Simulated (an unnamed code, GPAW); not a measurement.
# PtSeO (model structure): what the settings do to the optical spectrum, part 2 of 2

Aim: to see which settings the spectrum of PtSeO (model structure) depends on. The cell was made here by substitution or stacking, whether or not such a phase is known. The cell is first relaxed with the unnamed code.

GPAW 26.7.0; DFT, RPBE, plane-wave PAW (GPAW data sets), scalar-relativistic, RPA, optical limit.

So far. Step 3 (Ground state): There is a gap, 1.02 eV on this mesh (points off the mesh can give less), so no carriers' term is needed. Step 6 (Scissors of 0.5 eV): The static polarisability goes from 5.09 to 4.36 Å and the strongest peak, at 3.58 eV before, now lies at 3.12 eV.

## Step 7: Broadening, 0.3 eV (continued)

The absorbance of the free sheet has structure finer than the step of the table below, so its rows give means over 1 eV, whole bins alone (the curve runs from 0 to 19.3 eV). Peaks (eV: height): base run 1.6: 4.49, 3.6: 11.0, 4.6: 8.94, 6.3: 8.88, 7.8: 9.49, 13.0: 6.75; broadening, 0.3 eV 3.3: 9.58, 7.7: 8.63, 13.3: 6.29.

The runs together. Table of absorbance of the free sheet by photon energy; means over each step:

```
photon energy (eV)  base run (%)  broadening, 0.3 eV (%)
                 1         0.839                   0.899
                 2          5.43                    4.94
                 3          10.4                    9.24
                 4          8.65                    8.41
                 5          5.94                    6.10
                 6          5.93                    6.04
                 7          7.48                    7.46
                 8          8.86                    8.27
                 9          5.62                    6.00
                10          5.28                    5.35
                11          4.64                    4.83
                12          4.86                    4.99
                13          6.27                    6.05
                14          5.85                    5.77
                15          5.07                    5.08
                16          4.51                    4.63
                17          4.68                    4.67
                18          4.50                    4.51
```

The static polarisability goes from 5.09 to 5.03 Å and the strongest peak goes from 3.58 to 3.32 eV.

## Step 8: Fewer bands

Transitions reach only as high as the empty bands summed, and the bands left out also lower the static response.

File df.py:

```python
from gpaw.response.df import DielectricFunction

df = DielectricFunction('full.gpw', frequencies={'type': 'nonlinear', 'domega0': 0.03, 'omega2': 8},
                        ecut=80,
                        eta=0.1,
                        nbands=25,
                        truncation='2D',
                        txt='df.txt')
for direction in ['x']:
    df.get_polarizability(xc='RPA', direction=direction, filename=f'df_{direction}.csv')
```

Launch:

```console
$ OMP_NUM_THREADS=1 python df.py
```

Numbers of over 12 decimals in the logs are rounded to 6 here.

Output:

```text
Using integrator: PointIntegrator
NonLinearFrequencyDescriptor(from 0.000 to 65.392 eV, 498 points)
Nonperiodic BCs:  [False False  True]
Using integrator: PointIntegrator
NonLinearFrequencyDescriptor(from 0.000 to 65.392 eV, 498 points)
Nonperiodic BCs:  [False False  True]

Calculating chi0 body with:
    Ground state adapter containing:
    Number of spins: 1
    Number of kpoints: 576
    Number of irreducible kpoints: 61
    Number of completely occupied states: 14
    Number of partially occupied states: 14

    Linear response parametrization:
    q_c: [0.0, 0.0, 0.0]
[...]
Calculating chi0 optical extensions with:
    Ground state adapter containing:
    Number of spins: 1
    Number of kpoints: 576
    Number of irreducible kpoints: 61
    Number of completely occupied states: 14
    Number of partially occupied states: 14

    Linear response parametrization:
    Number of frequency points: 498
    Planewave cutoff: 80.0
    Number of bands: 25
    Number of planewaves: 345
    Broadening (eta): 0.1
Integrating chi0 head and wings.

Symmetries of q_c:
    Direct symmetries (Uq -> q): 6
    Indirect symmetries (TUq -> q): 6
In total 12 allowed symmetries.

61 groups of equivalent kpoints. 89.409722% reduction.

Integral kind: spectral function wings
```

Read-outs, printed or worked out from the files:

| Item | Value |
| --- | --- |
| static polarisability along x | 4.975 Å |
| strongest absorbance peak | 3.580 eV |
| peak absorbance | 11.04 % |

The runs together. Table of absorbance of the free sheet by photon energy; read off at these points:

| photon energy (eV) | base run (%) | fewer bands (%) |
| --- | --- | --- |
| 0.00 | 0 | 0 |
| 0.50 | 0.0309 | 0.0308 |
| 1.00 | 0.240 | 0.239 |
| 1.50 | 4.28 | 4.27 |
| 2.00 | 3.99 | 3.96 |
| 2.50 | 9.89 | 9.82 |
| 2.62 | 10.8 | 10.8 |
| 3.00 | 10.5 | 10.4 |
| 3.50 | 10.6 | 10.6 |
| 3.59 | 11.0 | 11.0 |
| 4.00 | 8.63 | 8.73 |
| 4.50 | 8.06 | 8.11 |
| 4.61 | 8.90 | 9.02 |
| 5.00 | 5.39 | 5.44 |
| 5.50 | 4.49 | 4.52 |
| 6.00 | 5.33 | - |
| 6.33 | 8.87 | - |
| 6.50 | 7.24 | - |
| 7.00 | 6.88 | - |
| 7.50 | 9.25 | - |
| 7.79 | 9.49 | - |
| 8.00 | 8.53 | - |
| 8.50 | 7.75 | - |
| 9.00 | 5.23 | - |
| 9.50 | 5.05 | - |
| 10.00 | 5.35 | - |
| 10.50 | 5.42 | - |
| 11.00 | 4.76 | - |
| 11.50 | 4.03 | - |
| 12.00 | 4.93 | - |
| 12.50 | 5.56 | - |
| 13.00 | 6.75 | - |
| 13.50 | 6.47 | - |
| 14.00 | 5.78 | - |
| 14.50 | 4.83 | - |
| 15.00 | 5.19 | - |
| 15.50 | 4.67 | - |
| 16.00 | 4.46 | - |
| 16.50 | 4.69 | - |
| 17.00 | 4.68 | - |
| 17.50 | 4.59 | - |
| 18.00 | 4.54 | - |
| 18.50 | 4.44 | - |
| 19.00 | 4.00 | - |

The static polarisability goes from 5.09 to 4.97 Å and the strongest peak stays at 3.58 eV.

## Step 9: Runs side by side

Results by setting:

| no. | run | static polarisability along x (Å) | strongest absorbance peak (eV) |
| --- | --- | --- | --- |
| 1 | dielectric function, RPA | 5.090 | 3.578 |
| 2 | scissors of 0.5 eV | 4.362 | 3.116 |
| 3 | broadening, 0.3 eV | 5.026 | 3.319 |
| 4 | fewer bands | 4.975 | 3.580 |

## Step 10: What came out

```yaml
static_polarisability_along_x: 5.09 Å
strongest_absorbance_peak: 3.58 eV
peak_absorbance: 11.0 %
```

What this shows: The static polarisability moves most in “scissors of 0.5 eV” (-14 %), “fewer bands” (-2 %) and “broadening, 0.3 eV” (-1 %). In the base run the highest peak of the absorbance is 11.0 % of normally incident light, at 3.58 eV (E ∥ x, up to 19 eV). Across the runs of step 9 the static polarisability along x runs from 4.36 Å (scissors of 0.5 eV) to 5.09 Å (dielectric function, RPA). Excitons and phonon-assisted transitions are missing; RPBE gaps are as a rule too small, which pulls the onset down and the polarisability up. Spin-orbit coupling is left out although heavy atoms are present. The sum runs over mesh points, so small or evenly spaced maxima can still be ripples of the mesh. The curves end at 19 eV, about where the summed bands run out. GPAW gives the polarisability directly, with the Coulomb interaction cut off across the sheet. In this version of GPAW the matrix elements of the optical limit are incomplete, which can lower ε − 1 by up to a tenth where first-row anions or d states rule, and shift it by more in d metals.

[Machine, clock and banner lines and Python warnings are left out of the logs.]

[Logs are printed without paths, hosts, clocks, repeated set-up lines and the standing remarks that a program may print on its own settings, such as how far it seeks lower states.]

[Hosts, paths, dates, database ids (printed as entryN), source tags and the programs' standing remarks are cut or masked in the printed files.]
